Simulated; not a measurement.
System: EuAgBi, space group P6_3/mmc.

It takes space group P6_3/mmc (No. 194, hexagonal). Conventional cell: a = 4.877 Å, b = 4.877 Å, c = 8.139 Å, α = 90.00°, β = 90.00°, γ = 120.00°. Nearest to Eu lie 6 Bi at 3.47 Å and 6 Ag at 3.47 Å. Ag has 3 Bi at 2.82 Å and 6 Eu at 3.47 Å nearest. Nearest to Bi lie 3 Ag at 2.82 Å and 6 Eu at 3.47 Å. Farther neighbours are not listed.

```cif
data_structure
_symmetry_space_group_name_H-M 'P 1'
_symmetry_Int_Tables_number 1
_cell_length_a 4.8770
_cell_length_b 4.8770
_cell_length_c 8.1390
_cell_angle_alpha 90.000
_cell_angle_beta 90.000
_cell_angle_gamma 120.000
_cell_volume 167.65
loop_
_atom_site_label
_atom_site_type_symbol
_atom_site_fract_x
_atom_site_fract_y
_atom_site_fract_z
_atom_site_occupancy
Eu1 Eu 0.00000 0.00000 0.00000 1
Eu2 Eu 0.00000 0.00000 0.50000 1
Ag3 Ag 0.33333 0.66667 0.75000 1
Ag4 Ag 0.66667 0.33333 0.25000 1
Bi5 Bi 0.33333 0.66667 0.25000 1
Bi6 Bi 0.66667 0.33333 0.75000 1
```

Computed with an electronic-structure code: LDA with U = 6 eV on Eu f; plane-wave spin-polarised DFT, collinear, default PAW files, self-consistent single point. Run with cutoff 420 eV, 10×10×6 k-mesh, Fermi-Dirac occupations, smearing width 0.05 eV, search for lower states off, initial order antiferro +-, supercell matrix ([1, 0, 0], [0, 1, 0], [0, 0, 1]), start orbitals atoms, PAW set soft 2, starting moments 7 -7 0 0 0 0 μB. Functional: LDA with U = 6 eV on Eu f. The cell is a database entry; whether it is the phase that this substance takes at low temperature was not checked, so the results belong to this structure alone. The program's own search for lower states was off in the run that this rests on. The 4f shell is half filled, so it carries no orbital moment to first order.

Question: Give the site moment at this level of theory.

By Hund's rule a half-filled 4f shell holds seven parallel spins, so Eu carries about 7 μB. Opposed moments of equal size cancel, so the cell has no net moment. Symmetry leaves 3 kinds of site among the 6 atoms, and equivalent atoms carry values of equal size. Of the site moment by atom, the largest in size is 6.97 μB, on Eu1.

Site moment by atom:

```tsv
atom	site moment (μB)
Eu1	6.97
Eu2	-6.97
Ag3	0.00
Ag4	0.00
Bi5	0.00
Bi6	0.00
```

Cost of the run (SCF, LDA+U, spin-polarised, EuAgBi, 6 atoms, k-mesh 10×10×6, cutoff 420 eV): 45 s of wall time on 4 threads of Arm Neoverse V1, shared host.

[Logs and program files are shortened in this print: banners, set-up blocks, solver, clock and traceback lines can be left out without a mark of their own.]

[Logs are printed without paths, hosts, clocks, repeated set-up lines and the standing remarks that a program may print on its own settings, such as how far it seeks lower states.]

[Hosts, paths, dates, database ids (printed as entryN), source tags and the programs' standing remarks are cut or masked in the printed files.]

[Where a cell is said to come from a database of computed structures, the database is the Materials Project.]
